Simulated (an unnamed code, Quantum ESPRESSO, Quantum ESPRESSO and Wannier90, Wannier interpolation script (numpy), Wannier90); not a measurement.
# InBi: intrinsic spin Hall effect

Wanted: a Wannier model of InBi with spin–orbit coupling and its spin Hall conductivity.

Calculated with Quantum ESPRESSO and Wannier90; PBE, plane waves, spinors with spin–orbit coupling; Wannier interpolation.

## (1) The starting structure

Symmetry: F-43m, No. 216, cubic system. The conventional cell has a = 6.767 Å, b = 6.767 Å, c = 6.767 Å, α = 90.00°, β = 90.00°, γ = 90.00°. Nearest to In lie 4 Bi at 2.93 Å. Nearest to Bi lie 4 In at 2.93 Å. Farther neighbours are not listed.

The cell is taken from the Materials Project. The cell comes from a database of computed structures and need not be a phase that has been made.

## (2) The state with spin–orbit coupling

A spin Hall current needs spin–orbit coupling here, so the states are spinors from the start. The run fixes the density and the energy scale for the windows of the Wannier step.

scf.in

```
&control
  calculation = 'scf', prefix = 'w', outdir = './tmp', pseudo_dir = './pseudo'
/
&system
  ibrav = 0, nat = 2, ntyp = 2
  ecutwfc = 60
  occupations = 'smearing', smearing = 'fd', degauss = 0.003675
  nbnd = 39
  noncolin = .true., lspinorb = .true.
/
&electrons
  conv_thr = 1e-09, mixing_beta = 0.4, mixing_mode = 'local-TF', electron_maxstep = 100
/
CELL_PARAMETERS angstrom
 0.00000000 3.38353831 3.38353831
 3.38353831 0.00000000 3.38353831
 3.38353831 3.38353831 0.00000000
ATOMIC_SPECIES
 In 1.0 In.upf
 Bi 1.0 Bi.upf
ATOMIC_POSITIONS crystal
 In 0.00000000 0.00000000 0.00000000
 Bi 0.25000000 0.25000000 0.25000000
K_POINTS automatic
 4 4 4 0 0 0
```

The run is started by

```bash
$ OMP_NUM_THREADS=1 mpirun -n 2 pw.x -nk 2 -in scf.in > scf.out
```

What it wrote:

```text
[excerpt: banner, timings and solver notes left out]
Program PWSCF v.7.5 starts
     bravais-lattice index     =            0
     lattice parameter (alat)  =       9.0424  a.u.
     unit-cell volume          =     522.8052 (a.u.)^3
     number of atoms/cell      =            2
     number of atomic types    =            2
     number of electrons       =        28.00
     number of Kohn-Sham states=           39
     kinetic-energy cutoff     =      60.0000  Ry
     charge density cutoff     =     240.0000  Ry
     scf convergence threshold =      1.0E-09
     mixing beta               =       0.4000
     number of iterations used =            8  local-TF  mixing
     Exchange-correlation= PBE
                           (   1   4   3   4   0   0   0)
     Non magnetic calculation with spin-orbit
     celldm(1)=   9.042426  celldm(2)=   0.000000  celldm(3)=   0.000000
     celldm(4)=   0.000000  celldm(5)=   0.000000  celldm(6)=   0.000000
     crystal axes: (cart. coord. in units of alat)
               a(1) = (   0.000000   0.707107   0.707107 )
               a(2) = (   0.707107   0.000000   0.707107 )
               a(3) = (   0.707107   0.707107   0.000000 )
     reciprocal axes: (cart. coord. in units 2 pi/alat)
               b(1) = ( -0.707107  0.707107  0.707107 )
               b(2) = (  0.707107 -0.707107  0.707107 )
               b(3) = (  0.707107  0.707107 -0.707107 )
     PseudoPot. # 1 for In read from file:
     ./pseudo/In.upf
     Pseudo is Norm-conserving + core correction, Zval = 13.0
     Generated using ONCVPSP code by D. R. Hamann
     PseudoPot. # 2 for Bi read from file:
     ./pseudo/Bi.upf
     Pseudo is Norm-conserving + core correction, Zval = 15.0
     Generated using ONCVPSP code by D. R. Hamann
     atomic species   valence    mass     pseudopotential
     In               13.00     1.00000     In( 1.00)
     Bi               15.00     1.00000     Bi( 1.00)
     24 Sym. Ops. (no inversion) found
   Cartesian axes
     site n.     atom                  positions (alat units)
         1        In     tau(   1) = (   0.0000000   0.0000000   0.0000000  )
         2        Bi     tau(   2) = (   0.3535534   0.3535534   0.3535534  )
     number of k points=     8  Fermi-Dirac smearing, width (Ry)=  0.0037
                       cart. coord. in units 2pi/alat
        k(    1) = (   0.0000000   0.0000000   0.0000000), wk =   0.0156250
        k(    2) = (   0.1767767   0.1767767  -0.1767767), wk =   0.1250000
[... cut ...]
   -13.8254 -13.8252  -8.0496  -8.0253  -8.0042  -7.9937  -7.2371  -7.1907
    -7.1595  -7.1560  -7.1384  -7.1382  -3.2074  -3.2042   1.5674   1.8312
     4.1129   4.8724   5.4728   5.7213   8.5085   8.6632  10.1478  10.6347
    11.7681  11.8920  12.5220  12.5655  14.8190  15.0124  16.0731
          k = 0.0000-0.3536 0.3536 (  4121 PWs)   bands (ev):
   -16.8133 -16.8128 -16.8123 -16.8119 -13.8472 -13.8462 -13.8289 -13.8283
   -13.8266 -13.8250  -8.0454  -8.0241  -8.0025  -7.9978  -7.2317  -7.1834
    -7.1669  -7.1582  -7.1409  -7.1371  -3.3925  -3.3873   1.8872   2.2152
     4.0641   4.8910   6.0083   6.2735   8.4528   8.7807  10.9644  11.0488
    11.5074  11.5878  11.6237  11.7519  13.9348  13.9788  14.7499
          k =-0.7071 0.0000 0.0000 (  4088 PWs)   bands (ev):
   -16.8126 -16.8126 -16.8117 -16.8117 -13.8463 -13.8463 -13.8278 -13.8278
   -13.8247 -13.8247  -8.0403  -8.0403  -7.9983  -7.9983  -7.2213  -7.2213
    -7.1471  -7.1471  -7.1410  -7.1410  -3.0182  -3.0182   1.3790   1.3790
     4.5845   4.5845   5.4102   5.4102   8.3014   8.3014   8.4202   8.4202
    13.8356  13.8356  14.9068  14.9068  15.7805  15.7805  16.2240
          k =-0.7071 0.3536 0.0000 (  4128 PWs)   bands (ev):
   -16.8128 -16.8125 -16.8124 -16.8112 -13.8472 -13.8452 -13.8291 -13.8262
   -13.8255 -13.8250  -8.0596  -8.0288  -7.9986  -7.9895  -7.2523  -7.1851
    -7.1592  -7.1548  -7.1408  -7.1330  -3.0054  -3.0043   1.3094   1.6721
     3.7534   4.6727   4.8735   4.8944   9.5078  10.4310  10.6859  10.7909
    11.0107  11.2735  11.9195  11.9524  14.9149  16.0829  16.4777
     the Fermi energy is     7.1986 ev
!    total energy              =    -296.62937086 Ry
     estimated scf accuracy    <          1.6E-10 Ry
     smearing contrib. (-TS)   =      -0.00075242 Ry
     internal energy E=F+TS    =    -296.62861844 Ry
     The total energy is F=E-TS. E is the sum of the following terms:
     one-electron contribution =    -128.55819959 Ry
     hartree contribution      =      80.76071053 Ry
     xc contribution           =     -83.11297963 Ry
     ewald contribution        =    -165.71814974 Ry
     convergence has been achieved in  10 iterations
     XML data file, charge density, pseudopotentials, collected wavefunctions
     Called by init_run:
     Called by electrons:
     Called by c_bands:
     Called by *egterg:
     Called by h_psi:
                                        0.00s GPU  (     200 calls)
     General routines
     Parallel routines
=------------------------------------------------------------------------------=
   JOB DONE.
=------------------------------------------------------------------------------=
=------------------------------------------------------------------------------=
   JOB DONE.
=------------------------------------------------------------------------------=
```

It took 23 s on 2 MPI ranks of Arm Neoverse V2, shared host.

Read from the output:

```yaml
fermi_energy: 7.199 eV
```

The run, held to time reversal, converged; its Fermi energy lies at 7.20 eV on this program's zero.

## (3) States along a path

A path that lies mostly off the mesh serves as the test of the interpolation.

bands.in

```
&control
  calculation = 'bands', prefix = 'w', outdir = './tmp', pseudo_dir = './pseudo', verbosity = 'low'
/
&system
  ibrav = 0, nat = 2, ntyp = 2
  ecutwfc = 60
  occupations = 'smearing', smearing = 'fd', degauss = 0.003675
  nbnd = 39
  noncolin = .true., lspinorb = .true.
/
&electrons
  conv_thr = 1e-09, mixing_beta = 0.4, mixing_mode = 'local-TF', electron_maxstep = 100, diago_full_acc = .true.
/
CELL_PARAMETERS angstrom
 0.00000000 3.38353831 3.38353831
 3.38353831 0.00000000 3.38353831
 3.38353831 3.38353831 0.00000000
ATOMIC_SPECIES
 In 1.0 In.upf
 Bi 1.0 Bi.upf
ATOMIC_POSITIONS crystal
 In 0.00000000 0.00000000 0.00000000
 Bi 0.25000000 0.25000000 0.25000000
K_POINTS crystal_b
6
 0.00000000 0.00000000 0.00000000 10
 -0.50000000 -0.50000000 0.00000000 10
 -0.37500000 -0.37500000 0.25000000 10
 -0.37500000 -0.00000000 0.37500000 10
 0.00000000 0.00000000 0.00000000 10
 0.00000000 0.00000000 0.50000000 10
```

The run is started by

```bash
$ OMP_NUM_THREADS=1 mpirun -n 2 pw.x -nk 2 -in bands.in > bands.out
```

What it wrote:

```text
[excerpt: banner, timings and solver notes left out]
[banner, memory and clock lines left out]
     bravais-lattice index     =            0
     lattice parameter (alat)  =       9.0424  a.u.
     unit-cell volume          =     522.8052 (a.u.)^3
     number of atoms/cell      =            2
     number of atomic types    =            2
     number of electrons       =        28.00
     number of Kohn-Sham states=           39
     kinetic-energy cutoff     =      60.0000  Ry
     charge density cutoff     =     240.0000  Ry
     Exchange-correlation= PBE
[...]
11.0205  11.0273  12.9413  12.9413  14.2578  14.2578  15.5628
          k = 0.3536 0.3536-0.3536 (  4092 PWs)   bands (ev):
   -16.8129 -16.8129 -16.8118 -16.8118 -13.8465 -13.8465 -13.8287 -13.8287
   -13.8253 -13.8253  -8.0257  -8.0257  -8.0096  -8.0096  -7.2029  -7.2029
    -7.1673  -7.1673  -7.1381  -7.1381  -3.3589  -3.3589   1.6208   1.6208
     5.4729   5.4729   6.7634   6.7634   7.0394   7.0394  10.6722  10.6722
    11.0199  11.0199  12.9280  12.9280  14.6321  14.6321  15.7117
     XML data file, pseudopotentials, collected wavefunctions
                                        0.00s GPU  (    2033 calls)
                                        0.00s GPU  (    2033 calls)
```

Run time: 2.1 min. Hardware: 2 MPI ranks; 4.3 min of CPU time.

## (4) States on the Wannier mesh

This interface needs every point of a uniform mesh, without symmetry, and many empty states for the outer window.

nscf.in

```
&control
  calculation = 'nscf', prefix = 'w', outdir = './tmp', pseudo_dir = './pseudo', verbosity = 'low'
/
&system
  ibrav = 0, nat = 2, ntyp = 2
  ecutwfc = 60
  occupations = 'smearing', smearing = 'fd', degauss = 0.003675
  nbnd = 46
  noncolin = .true., lspinorb = .true.
  nosym = .true., noinv = .true.
/
&electrons
  conv_thr = 1e-09, mixing_beta = 0.4, mixing_mode = 'local-TF', electron_maxstep = 100, diago_full_acc = .true.
/
CELL_PARAMETERS angstrom
 0.00000000 3.38353831 3.38353831
 3.38353831 0.00000000 3.38353831
 3.38353831 3.38353831 0.00000000
ATOMIC_SPECIES
 In 1.0 In.upf
 Bi 1.0 Bi.upf
ATOMIC_POSITIONS crystal
 In 0.00000000 0.00000000 0.00000000
 Bi 0.25000000 0.25000000 0.25000000
K_POINTS crystal
64
 0.0000000000 0.0000000000 0.0000000000 0.01562500
 0.0000000000 0.0000000000 0.2500000000 0.01562500
 0.0000000000 0.0000000000 0.5000000000 0.01562500
 ... (the rest of the uniform mesh)
```

The run is started by

```bash
$ OMP_NUM_THREADS=1 mpirun -n 2 pw.x -nk 2 -in nscf.in > nscf.out
```

What it wrote:

```text
[excerpt: banner, timings and solver notes left out]
[banner, memory and clock lines left out]
     bravais-lattice index     =            0
     lattice parameter (alat)  =       9.0424  a.u.
     unit-cell volume          =     522.8052 (a.u.)^3
     number of atoms/cell      =            2
     number of atomic types    =            2
     number of electrons       =        28.00
     number of Kohn-Sham states=           46
     kinetic-energy cutoff     =      60.0000  Ry
     charge density cutoff     =     240.0000  Ry
[...]
-13.8283 -13.8262  -8.0184  -8.0184  -8.0149  -8.0058  -7.1965  -7.1965
    -7.1599  -7.1599  -7.1475  -7.1401  -3.8706  -3.8706   3.0665   3.0665
     5.7670   5.7670   7.1717   7.1721   7.4095   7.4095  10.4403  10.4403
    10.8922  10.9214  11.4456  11.4456  13.5285  13.5285  14.3245  14.3245
    14.3576  14.4190  15.6641  15.6641  18.6875  18.6875
     the Fermi energy is     7.1986 ev
     (compare with:     7.1986 eV, computed in scf)
     XML data file, pseudopotentials, collected wavefunctions
                                        0.00s GPU  (    1855 calls)
                                        0.00s GPU  (    1855 calls)
```

Run time: 3.3 min. Hardware: 2 MPI ranks.

## (5) The interface to Wannier90

Overlaps between neighbouring points give spreads and the position operator; the spin matrices serve the spin current.

pw2wan.in

```
&inputpp
  outdir = './tmp', prefix = 'w', seedname = 'w'
  write_mmn = .true., write_amn = .true., write_spn = .true., spn_formatted = .true.
/
```

The run is started by

```bash
$ OMP_NUM_THREADS=1 mpirun -n 2 pw2wannier90.x -in pw2wan.in > pw2wannier90.out
```

What it wrote:

```text
[excerpt: banner, timings and solver notes left out]
[banner, memory and clock lines left out]
     Reading nscf_save data
     ./tmp/w.save/
     IMPORTANT: XC functional enforced from input :
     Exchange-correlation= PBE
                           (   1   4   3   4   0   0   0)
     Any further DFT definition will be discarded
     Please, verify this is what you really want
     Reading collected, re-writing distributed wavefunctions
      Spin CASE ( non-collinear )
  Wannier mode is: standalone
  -----------------
  *** Reading nnkp
  -----------------
[...]
0.000000    0.000000    0.000000  1  1  1    1.000000
[... cut ...]
  *** Compute  A projections
  Number of local k points =       64
  AMN calculated
  ---------------
  *** Compute  M
  ---------------
  Number of local k points =       64
  MMN calculated
  ------------------
  *** Compute  Spin
  ------------------
  Number of local k points =       64
  SPIN calculated
  *** Orbital terms are not computed
  *** SHC terms are not computed
  ----------------
  *** Write bands
  ----------------
  *** Plot info is not printed
  *** Parity info is not printed
  ------------
  *** Stop pp
  ------------
     Internal routines:
     Internal routines:
```

Run time: 28 s. Hardware: 2 MPI ranks; 56 s of CPU time.

## (6) Wannier90

The subspace is chosen for smoothness across the zone with the frozen states kept; with no localisation steps the functions are the projections of the trial orbitals on that subspace.

w.win

```
num_wann = 16
num_bands = 26
exclude_bands = 1-20
dis_win_max = 15.51
dis_froz_max = 10.08
dis_num_iter = 100
dis_conv_tol = 1e-7
dis_mix_ratio = 0.8
num_iter = 0
conv_tol = 1e-6
conv_window = 4
num_print_cycles = 50
guiding_centres = true
spinors = true
spn_formatted = true
write_u_matrices = true
begin projections
f=0.000000,0.000000,0.000000:s;p
f=0.250000,0.250000,0.250000:s;p
end projections
begin unit_cell_cart
ang
 0.00000000 3.38353831 3.38353831
 3.38353831 0.00000000 3.38353831
 3.38353831 3.38353831 0.00000000
end unit_cell_cart
begin atoms_frac
In 0.00000000 0.00000000 0.00000000
Bi 0.25000000 0.25000000 0.25000000
end atoms_frac
mp_grid = 4 4 4
begin kpoints
 0.0000000000 0.0000000000 0.0000000000
 0.0000000000 0.0000000000 0.2500000000
 0.0000000000 0.0000000000 0.5000000000
 ... (the rest of the uniform mesh)
end kpoints
```

The run is started by

```bash
$ OMP_NUM_THREADS=1 mpirun -n 2 wannier90.x w > wannier90.out
```

What it wrote:

```text
[excerpt: banners, tables of k-points and intermediate centres left out]
                                    SYSTEM
                                    ------
                              Lattice Vectors (Ang)
                    a_1     0.000000   3.383538   3.383538
                    a_2     3.383538   0.000000   3.383538
                    a_3     3.383538   3.383538   0.000000
                   Unit Cell Volume:      77.47174  (Ang^3)
                        Reciprocal-Space Vectors (Ang^-1)
                    b_1    -0.928493   0.928493   0.928493
                    b_2     0.928493  -0.928493   0.928493
                    b_3     0.928493   0.928493  -0.928493
 *----------------------------------------------------------------------------*
 |   Site       Fractional Coordinate          Cartesian Coordinate (Ang)     |
 +----------------------------------------------------------------------------+
 | in   1   0.00000   0.00000   0.00000   |    0.00000   0.00000   0.00000    |
 | bi   1   0.25000   0.25000   0.25000   |    1.69177   1.69177   1.69177    |
 *----------------------------------------------------------------------------*
                                ------------
                                K-POINT GRID
                                ------------
             Grid size =  4 x  4 x  4      Total points =   64
 *---------------------------------- MAIN ------------------------------------*
 |  Number of Wannier Functions               :                16             |
 |  Number of Objective Wannier Functions     :                16             |
 |  Number of input Bloch states              :                26             |
[... cut ...]
                   ------------------------------------------
 +---------------------------------------------------------------------+<-- DIS
 |  Iter     Omega_I(i-1)      Omega_I(i)      Delta (frac.)    Time   |<-- DIS
 +---------------------------------------------------------------------+<-- DIS
[... further iterations ...]
             <<<      Delta < 1.000E-07  over  3 iterations     >>>
             <<< Disentanglement convergence criteria satisfied >>>
        Final Omega_I    35.45401060 (Ang^2)
 +----------------------------------------------------------------------------+
 Writing checkpoint file w.chk... done
 *------------------------------- WANNIERISE ---------------------------------*
[... further iterations ...]
 | Iter  Delta Spread     RMS Gradient      Spread (Ang^2)  |<-- CONV
 +--------------------------------------------------------------------+<-- CONV
 Initial State
      0     0.533E+02     0.0000000000       53.2960873715  <-- CONV
 Final State
  WF centre and spread    1  ( -0.000000,  0.000000, -0.000000 )     2.35280769
  WF centre and spread    2  ( -0.000000,  0.000000, -0.000000 )     2.35280769
  WF centre and spread    3  ( -0.000000, -0.000000,  0.000000 )     4.15705127
  WF centre and spread    4  ( -0.000000, -0.000000,  0.000000 )     4.15705127
  WF centre and spread    5  ( -0.000000,  0.000000,  0.000000 )     4.15765625
  WF centre and spread    6  ( -0.000000,  0.000000,  0.000000 )     4.15765625
  WF centre and spread    7  ( -0.000000,  0.000000,  0.000000 )     4.15765624
  WF centre and spread    8  ( -0.000000,  0.000000,  0.000000 )     4.15765624
  WF centre and spread    9  (  1.691769,  1.691769,  1.691769 )     1.71437736
  WF centre and spread   10  (  1.691769,  1.691769,  1.691769 )     1.71437736
  WF centre and spread   11  (  1.691769,  1.691769,  1.691769 )     3.37056783
  WF centre and spread   12  (  1.691769,  1.691769,  1.691769 )     3.37056783
  WF centre and spread   13  (  1.691769,  1.691769,  1.691769 )     3.36896352
  WF centre and spread   14  (  1.691769,  1.691769,  1.691769 )     3.36896352
  WF centre and spread   15  (  1.691769,  1.691769,  1.691769 )     3.36896352
  WF centre and spread   16  (  1.691769,  1.691769,  1.691769 )     3.36896352
  Sum of centres and spreads ( 13.534153, 13.534153, 13.534153 )    53.29608737
         Spreads (Ang^2)       Omega I      =    35.454010599
        ================       Omega D      =     0.239873822
                               Omega OD     =    17.602202951
    Final Spread (Ang^2)       Omega Total  =    53.296087372
 Writing checkpoint file w.chk... done
 *---------------------------------------------------------------------------*
 |                               PLOTTING                                    |
 *---------------------------------------------------------------------------*
 All done: wannier90 exiting
```

This step gave:

```yaml
gauge_invariant_spread: 35.45 Å²
diagonal_spread: 0.2399 Å²
off_diagonal_spread: 17.60 Å²
total_spread: 53.30 Å²
```

(Continued in part 2 of 2.)

[Logs and program files are shortened in this print: banners, set-up blocks, solver, clock and traceback lines can be left out without a mark of their own.]

[Logs are printed without paths, hosts, clocks, repeated set-up lines and the standing remarks that a program may print on its own settings, such as how far it seeks lower states.]

[Hosts, paths, dates, database ids (printed as entryN), source tags and the programs' standing remarks are cut or masked in the printed files.]

[Where a cell is said to come from a database of computed structures, the database is the Materials Project.]

[Lattice constants of own cells that a recipe calls measured were typed without a cited source.]
